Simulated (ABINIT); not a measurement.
HCl (Imm2), treated twice.

```xyz
2
Lattice="-2.1254 2.8742 2.1719 2.1254 -2.8742 2.1719 2.1254 2.8742 -2.1719" Properties=species:S:1:pos:R:3 pbc="T T T"
H     0.0000    0.0000    2.9821
Cl    0.0000    0.0000    4.2633
```

The cell and positions are those that the Materials Project relaxed with its own functionals (PBE, PBE+U or r2SCAN), kept fixed.

The first (ABINIT, G0W0 on LDA, norm-conserving files, 4×4×4 mesh, 44 bands, screening to 108.8 eV, Godby-Needs plasmon pole) moved the gap on the mesh from 4.80 eV to 9.03 eV.

What gap does the second give (ABINIT, QSGW on LDA, norm-conserving files, 4×4×4 mesh, 44 bands, screening to 108.8 eV, Godby-Needs plasmon pole, carried to self-consistency)?

10.46 eV, that is +1.42 eV from the first. Updating levels and orbitals weakens the screening, and without vertex terms the gap overshoots.

The 4×4×4 mesh is coarse for this cell, which bears on the long-range parts of exchange and screening.

In the updated screening the q = 0 part is built from Kohn-Sham bands under a rigid shift, the other q from the quasiparticle levels.

Wall times in the study that this comes from, which may hold more runs than are used here (ABINIT, LDA, HCl, 2 atoms, cutoff 31 Ha), all on 8 MPI ranks of Arm Neoverse N1, shared host:

| run | k-mesh | bands | screening cutoff | frequencies | runs | wall time |
| --- | --- | --- | --- | --- | --- | --- |
| SCF | 6×6×6 | – | – | – | 1 | 12 s |
| states at fixed density | 4×4×4 | 48 | – | – | 1 | 20 s |
| screening | 4×4×4 | 44 | 4 Ha | plasmon pole | 1 | 2 min |
| G0W0 self-energy | 4×4×4 | 44 | 4 Ha | plasmon pole | 1 | 6.7 s |
| QSGW self-energy, one cycle | 4×4×4 | 44 | 4 Ha | plasmon pole | 7 | 7.9 to 13 min each |
| screening, one cycle | 4×4×4 | 44 | 4 Ha | plasmon pole | 12 | 4.5 s to 3.1 min each |

Each time is that of one step. Some steps read the files of earlier runs, which need not all be listed here.

[Paths, hosts, dates, memory and timing lines, banners, echoed tables and standing remarks are left out of the program output.]

[Logs are printed without paths, hosts, clocks, repeated set-up lines and the standing remarks that a program may print on its own settings, such as how far it seeks lower states.]

[Runs of the session that timed out or met a known fault of the program may be left out.]

[Hosts, paths, dates, database ids (printed as entryN), source tags and the programs' standing remarks are cut or masked in the printed files.]

[G0W0 gaps are taken among the corrected bands and points alone; a level outside them can change the order at an edge.]

[Where the unnamed code stands beside ABINIT at settings called matched, ABINIT's density can come from a denser mesh and the files from another edition; pairs whose starting gaps differed by over 0.03 eV were left out, so agreement reads better than it is.]
